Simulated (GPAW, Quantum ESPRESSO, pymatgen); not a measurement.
# How much do settings move the PBEsol cell of V3Ge?, part 2 of 2

The experiment: a structure determination of V3Ge (Zeitschrift fuer Naturforschung, Teil A. Physikalische Chemie, Kosmophysik (2,1947-32,1977) 24 1134 1969; from the Crystallography Open Database) gives coordinates of symmetry Pm-3n and, in the standard setting, a = 4.7800 Å; the temperature isn't stated. The entry comes from a compilation or from a paper whose title names another subject. Of 3 other database entries left by a screen for date, conditions and known doubts (one for each paper, copies merged, outliers from papers on other subjects dropped), 3 agree within 0.3 % on the edges; their volumes differ by -0.8 to +0.3 %. The edges are given to two decimals, so volume errors under about 0.3 % aren't resolved. The runs start from another database entry of the same phase, one of these (a = 4.7750 Å). The calculations give a static lattice, without the thermal and zero-point expansion that the measured cell holds, so a cell somewhat smaller than measured can be the better one. Before PBEsol is judged against this, how far do numerical settings move its result?

Plane-wave DFT relaxations.

So far. Step 3 (PBEsol, cutoff 735 eV): PBEsol, cutoff 735 eV: volume error -4.7 %, against -4.7 % for PBEsol; the edges move by 0.00 % at most. Step 4 (PBEsol, k-mesh 5×5×5): PBEsol, k-mesh 5×5×5: volume error -4.7 %, against -4.7 % for PBEsol; the edges move by 0.01 % at most.

## Step 5: PBEsol, cutoff 408 eV

Level of this step: DFT, PBEsol, plane waves, GBRV 1.5 ultrasoft potentials, scalar-relativistic, ferromagnetic start, cell and ions relaxed at zero pressure, no thermal or zero-point expansion (Quantum ESPRESSO).

This run takes the base input with another plane-wave cutoff, for wavefunctions and density alike. Stress converges more slowly with the basis than energy does, so cells feel a low cutoff first.

Input file pw.in:

```
&control
  calculation = 'vc-relax'
  pseudo_dir = './'
  outdir = './tmp'
  disk_io = 'none'
  tstress = .true.
  tprnfor = .true.
  forc_conv_thr = 3.89e-04
  etot_conv_thr = 1.0e-4
  nstep = 60
/
&system
  ibrav = 0
  nat = 8
  ntyp = 2
  ecutwfc = 30
  ecutrho = 180
  occupations = 'smearing'
  smearing = 'fd'
  degauss = 0.00367
  nspin = 2
  starting_magnetization(1) = 0.40
/
&electrons
  conv_thr = 4.0e-08
  mixing_beta = 0.4
  electron_maxstep = 120
/
&ions
/
&cell
  press_conv_thr = 0.15
/
ATOMIC_SPECIES
  V 50.941 v_pbesol_v1.4.uspp.F.UPF
  Ge 72.630 ge_pbesol_v1.4.uspp.F.UPF
CELL_PARAMETERS angstrom
  4.77500000 0.00000000 0.00000000
  0.00000000 4.77500000 0.00000000
  0.00000000 0.00000000 4.77500000
ATOMIC_POSITIONS crystal
  V 0.25000000 0.00000000 0.50000000
  V 0.50000000 0.75000000 0.00000000
  V 0.75000000 0.00000000 0.50000000
  V 0.50000000 0.25000000 0.00000000
  V 0.00000000 0.50000000 0.75000000
  V 0.00000000 0.50000000 0.25000000
  Ge 0.00000000 0.00000000 0.00000000
  Ge 0.50000000 0.50000000 0.50000000
K_POINTS automatic
  7 7 7 0 0 0
```

Command:

```
$ OMP_NUM_THREADS=1 mpirun -n 8 pw.x -nk 8 -in pw.in > pw.x.log
```

Output:

```text
[banner, memory and clock lines left out]
Program PWSCF v.7.5 starts

          URL

     Message from routine setup:
     using ibrav=0 with symmetry is DISCOURAGED, use correct ibrav instead

     G-vector sticks info

     bravais-lattice index     =            0
     lattice parameter (alat)  =       9.0234  a.u.
     unit-cell volume          =     734.7113 (a.u.)^3
     number of atoms/cell      =            8
[...]
Computing stress (Cartesian axis) and pressure

     negative rho (up, down):  7.895E-03 7.895E-03
          total   stress  (Ry/bohr**3)                   (kbar)     P=      -80.72
[...]
0.00000000  -0.00054869   0.00000000            0.00      -80.72        0.00
   0.00000000   0.00000000  -0.00054869            0.00        0.00      -80.72

     Message from routine punch:
     Nothing written, as per user request (disk_io='none')

     [... timings left out ...]
[key lines of the parts left out:]
!    total energy              =   -1296.42325194 Ry
total magnetization       =    -0.00 Bohr mag/cell
the Fermi energy is    17.7957 ev
convergence has been achieved in  11 iterations
```

It took 68 s on 8 MPI ranks of Arm Neoverse V2, shared host; peak memory 0.74 GiB.

Conventional cell: a = 4.6447 Å (-2.83 %); volume 12.525 Å³ an atom; the starting moments died out.

PBEsol, cutoff 408 eV: volume error -8.3 %, against -4.7 % for PBEsol; the final pressure is -8.07 GPa.

The run started with spin, lost its moment and ended off zero pressure; the cause wasn't traced, so it is left out of the comparison.

## Step 6: PBEsol, k-mesh 9×9×9

This run takes the base input with another k-mesh, to see whether the cell has converged in Brillouin-zone sampling.

pw.in, as its differences from that of step 5:

```diff
@@ -15,4 +15,4 @@
   ntyp = 2
-  ecutwfc = 30
-  ecutrho = 180
+  ecutwfc = 40
+  ecutrho = 240
   occupations = 'smearing'
@@ -50,2 +50,2 @@
 K_POINTS automatic
-  7 7 7 0 0 0
+  9 9 9 0 0 0
```

Output:

```text
[banner, memory and clock lines left out]
Program PWSCF v.7.5 starts

          URL

     Message from routine setup:
     using ibrav=0 with symmetry is DISCOURAGED, use correct ibrav instead

     G-vector sticks info

     bravais-lattice index     =            0
     lattice parameter (alat)  =       9.0234  a.u.
     unit-cell volume          =     734.7113 (a.u.)^3
     number of atoms/cell      =            8
[...]
Computing stress (Cartesian axis) and pressure

     negative rho (up, down):  4.538E-03 4.538E-03
          total   stress  (Ry/bohr**3)                   (kbar)     P=        0.26
[...]
0.00000000   0.00000176   0.00000000            0.00        0.26        0.00
   0.00000000   0.00000000   0.00000176            0.00        0.00        0.26

     Message from routine punch:
     Nothing written, as per user request (disk_io='none')

     [... timings left out ...]
[key lines of the parts left out:]
!    total energy              =   -1296.50603939 Ry
total magnetization       =     0.00 Bohr mag/cell
the Fermi energy is    17.0509 ev
convergence has been achieved in  13 iterations
```

It took 3.3 min on 8 MPI ranks; peak memory 1.1 GiB; 27 min of CPU time.

Conventional cell: a = 4.7034 Å (-1.60 %); volume 13.006 Å³ an atom; the starting moments died out.

PBEsol, k-mesh 9×9×9: volume error -4.7 %, against -4.7 % for PBEsol; the edges move by 0.01 % at most.

## Step 7: PBEsol (QE, PseudoDojo)

Quantum ESPRESSO runs PBEsol again with another set of potentials, PseudoDojo 0.4.1 norm-conserving, and a cutoff of 1143 eV that wasn't tested.

pw.in, as its differences from that of step 6:

```diff
@@ -15,4 +15,4 @@
   ntyp = 2
-  ecutwfc = 40
-  ecutrho = 240
+  ecutwfc = 84
+  ecutrho = 336
   occupations = 'smearing'
@@ -34,4 +34,4 @@
 ATOMIC_SPECIES
-  V 50.941 v_pbesol_v1.4.uspp.F.UPF
-  Ge 72.630 ge_pbesol_v1.4.uspp.F.UPF
+  V 50.941 V.upf
+  Ge 72.630 Ge.upf
 CELL_PARAMETERS angstrom
@@ -50,2 +50,2 @@
 K_POINTS automatic
-  9 9 9 0 0 0
+  7 7 7 0 0 0
```

Output:

```text
[banner, memory and clock lines left out]
Program PWSCF v.7.5 starts

          URL

     Message from routine setup:
     using ibrav=0 with symmetry is DISCOURAGED, use correct ibrav instead

     G-vector sticks info

     bravais-lattice index     =            0
     lattice parameter (alat)  =       9.0234  a.u.
     unit-cell volume          =     734.7113 (a.u.)^3
     number of atoms/cell      =            8
[...]
Computing stress (Cartesian axis) and pressure

          total   stress  (Ry/bohr**3)                   (kbar)     P=       -0.13
[...]
0.00000000  -0.00000085   0.00000000            0.00       -0.13        0.00
   0.00000000   0.00000000  -0.00000085            0.00        0.00       -0.13

     Message from routine punch:
     Nothing written, as per user request (disk_io='none')

     [... timings left out ...]
[key lines of the parts left out:]
!    total energy              =   -1241.70863054 Ry
total magnetization       =     0.00 Bohr mag/cell
the Fermi energy is    17.5449 ev
convergence has been achieved in  12 iterations
```

Run time: 6.6 min. Hardware: 8 MPI ranks; peak memory 1.6 GiB.

Conventional cell: a = 4.7061 Å (-1.55 %); volume 13.028 Å³ an atom; the starting moments died out.

PBEsol (QE, PseudoDojo): volume error -4.6 %, against -4.7 % for PBEsol; the edges move by 0.05 % at most.

## Step 8: PBEsol, cutoff 160 eV

The next run changes the settings shown in the input.

pw.in, as its differences from that of step 7:

```diff
@@ -9,3 +9,3 @@
   etot_conv_thr = 1.0e-4
-  nstep = 60
+  nstep = 30
 /
@@ -15,4 +15,4 @@
   ntyp = 2
-  ecutwfc = 84
-  ecutrho = 336
+  ecutwfc = 11.8
+  ecutrho = 70.8
   occupations = 'smearing'
@@ -34,4 +34,4 @@
 ATOMIC_SPECIES
-  V 50.941 V.upf
-  Ge 72.630 Ge.upf
+  V 50.941 v_pbesol_v1.4.uspp.F.UPF
+  Ge 72.630 ge_pbesol_v1.4.uspp.F.UPF
 CELL_PARAMETERS angstrom
```

Output:

```text
[banner, memory and clock lines left out]
Program PWSCF v.7.5 starts

          URL

     Message from routine setup:
     using ibrav=0 with symmetry is DISCOURAGED, use correct ibrav instead

     G-vector sticks info

     bravais-lattice index     =            0
     lattice parameter (alat)  =       9.0234  a.u.
     unit-cell volume          =     734.7113 (a.u.)^3
     number of atoms/cell      =            8
     number of atomic types    =            2
     number of electrons       =       106.00
     number of Kohn-Sham states=           64
     kinetic-energy cutoff     =      11.8000  Ry
     charge density cutoff     =      70.8000  Ry
     scf convergence threshold =      4.0E-08
     mixing beta               =       0.4000
     number of iterations used =            8  plain     mixing
     energy convergence thresh.=      1.0E-04
     force convergence thresh. =      3.9E-04
     press convergence thresh. =      1.5E-01
     Exchange-correlation= SLA  PW   PSX  PSC
                           (   1   4  10   8   0   0   0)
     nstep                     =           30

     celldm(1)=   9.023442  celldm(2)=   0.000000  celldm(3)=   0.000000
     celldm(4)=   0.000000  celldm(5)=   0.000000  celldm(6)=   0.000000

     crystal axes: (cart. coord. in units of alat)
               a(1) = (   1.000000   0.000000   0.000000 )
               a(2) = (   0.000000   1.000000   0.000000 )
               a(3) = (   0.000000   0.000000   1.000000 )

     reciprocal axes: (cart. coord. in units 2 pi/alat)
               b(1) = (  1.000000  0.000000  0.000000 )
               b(2) = (  0.000000  1.000000  0.000000 )
               b(3) = (  0.000000  0.000000  1.000000 )

     PseudoPot. # 1 for V  read from file:
     ./v_pbesol_v1.4.uspp.F.UPF
     Pseudo is Ultrasoft + core correction, Zval = 13.0
     Generated by new atomic code, or converted to UPF format
     Using radial grid of  853 points,  6 beta functions with:
                l(1) =   0
                l(2) =   0
                l(3) =   1
[...]
Q(r) pseudized with  8 coefficients,  rinner =    1.100   1.100   1.100
                                                       1.100   1.100

     PseudoPot. # 2 for Ge read from file:
     ./ge_pbesol_v1.4.uspp.F.UPF
     Pseudo is Ultrasoft + core correction, Zval = 14.0
     Generated by new atomic code, or converted to UPF format
     Using radial grid of  873 points,  6 beta functions with:
[...]
Q(r) pseudized with  8 coefficients,  rinner =    1.400   1.400   1.400
                                                       1.400   1.400

     atomic species   valence    mass     pseudopotential
     V                13.00    50.94100     V ( 1.00)
[...]
6        V      tau(   6) = (  -0.0000000   0.3787108   0.1893554  )
         7        Ge     tau(   7) = (   0.0000000   0.0000000   0.0000000  )
         8        Ge     tau(   8) = (   0.3787108   0.3787108   0.3787108  )

     number of k points=    20  Fermi-Dirac smearing, width (Ry)=  0.0037
     [... k-point list left out ...]

     Dense  grid:     3191 G-vectors     FFT dimensions: (  20,  20,  20)

     Smooth grid:     1743 G-vectors     FFT dimensions: (  16,  16,  16)

     Check: negative core charge=   -0.005243
     Generating pointlists ...

     Initial potential from superposition of free atoms

     starting charge     105.9915, renormalised to     106.0000
     Starting wfcs are   78 randomized atomic wfcs

     per-process dynamical memory:    24.6 Mb

     Self-consistent Calculation

[...]
total energy              =   -1227.08599986 Ry
[...]
iteration # 11     ecut=    11.80 Ry     beta= 0.40
     Davidson diagonalization with overlap
     ethr =  1.32E-11,  avg # of iterations =  2.1

[...]
total energy              =   -1227.08600047 Ry
     estimated scf accuracy    <          3.7E-09 Ry

     total magnetization       =    -0.00 Bohr mag/cell
     absolute magnetization    =     0.00 Bohr mag/cell

     iteration # 12     ecut=    11.80 Ry     beta= 0.40
     Davidson diagonalization with overlap
     ethr =  3.52E-12,  avg # of iterations =  2.0

[...]
Magnetic moment per site  (integrated on atomic sphere of radius R)
[...]
atom   7 (R=0.176)  charge= 11.7235  magn= -0.0000
     atom   8 (R=0.176)  charge= 11.7235  magn= -0.0000

     End of self-consistent calculation
     [... eigenvalues left out ...]
     the Fermi energy is    44.0065 ev

!    total energy              =   -1227.08600081 Ry
     estimated scf accuracy    <          1.3E-10 Ry
     smearing contrib. (-TS)   =      -0.00304577 Ry
     internal energy E=F+TS    =   -1227.08295504 Ry

     The total energy is F=E-TS. E is the sum of the following terms:
     one-electron contribution =      71.19013432 Ry
     hartree contribution      =     110.62689919 Ry
     xc contribution           =    -223.87346165 Ry
     ewald contribution        =   -1185.02652691 Ry

     total magnetization       =    -0.00 Bohr mag/cell
     absolute magnetization    =     0.00 Bohr mag/cell

     convergence has been achieved in  12 iterations

     negative rho (up, down):  3.847E-02 3.847E-02

     Forces acting on atoms (cartesian axes, Ry/au):

[...]
atom    7 type  2   force =     0.00000000    0.00000000    0.00000000
     atom    8 type  2   force =     0.00000000    0.00000000    0.00000000

     Total force =     0.000000     Total SCF correction =     0.000000

     Computing stress (Cartesian axis) and pressure

     negative rho (up, down):  3.847E-02 3.847E-02
          total   stress  (Ry/bohr**3)                   (kbar)     P=   -67489.89
[...]
0.00000000  -0.45878692   0.00000000            0.00   -67489.89        0.00
   0.00000000   0.00000000  -0.45878692            0.00        0.00   -67489.89

     Message from routine punch:
     Nothing written, as per user request (disk_io='none')

     [... timings left out ...]
```

Wall time 34 s (8 MPI ranks); peak memory 0.47 GiB; 4.5 min of CPU time.

The run finished. A setting was moved off its sound value on purpose, so it serves as a test and not as the result.

The fault put into the input: cutoff far too low (ecut = 160).

Cell at the end: a = 3.617 Å, against 4.704 Å for PBEsol. The last line of defence is the pressure on a fresh basis, -6749 GPa where zero was asked.

An incomplete basis adds a spurious (Pulay) stress, which drives the cell away from its true size. The cure is the recommended cutoff or more.

## Step 9: All runs together

```csv
run,Δa (%),ΔV (%),wall time
PBEsol,-1.60,-4.7,1.8 min
"PBEsol, cutoff 735 eV",-1.59,-4.7,3 min
"PBEsol, k-mesh 5×5×5",-1.59,-4.7,76 s
"PBEsol, k-mesh 9×9×9",-1.60,-4.7,3.3 min
"PBEsol (QE, PseudoDojo)",-1.55,-4.6,6.6 min
```

Quantum ESPRESSO times are on 8 MPI ranks of Arm Neoverse V2, shared host.

## Step 10: Outcome

- measured volume: 13.652 Å³ an atom
- PBEsol, base settings: 13.009 Å³ an atom (-4.7 %)
- range over the runs of the table: -4.7 to -4.6 %

**Reading.** Among the runs of the table, settings and potentials move the PBEsol volume by 0.1 points at most (PBEsol (QE, PseudoDojo)) and single edges by 0.05 %, against a volume error of -4.7 % in the base run. A denser mesh and a higher cutoff move no edge by more than 0.01 %. With other potentials the volume differs by +0.1 points (PBEsol (QE, PseudoDojo)); their own cutoffs and meshes weren't tested, so this compares set-ups and not programs. Thermal and zero-point motion add to the measured volume, from a few tenths of a percent in stiff or open networks to a few percent in soft salts, soft metals and crystals of the lightest elements. A static lattice lacks it, so the fair target lies below the measured volume, by an amount that wasn't calculated. The other entries differ from the reference by up to 0.8 % in volume. The series held 9 more runs that this account leaves out, of which 1 used unsound settings on purpose and 1 other didn't finish. Their results may lie outside the ranges given here.

[Logs are printed without paths, hosts, clocks, repeated set-up lines and the standing remarks that a program may print on its own settings, such as how far it seeks lower states.]

[Hosts, paths, dates, database ids (printed as entryN), source tags and the programs' standing remarks are cut or masked in the printed files.]

[Quantum ESPRESSO's closing line is left out.]
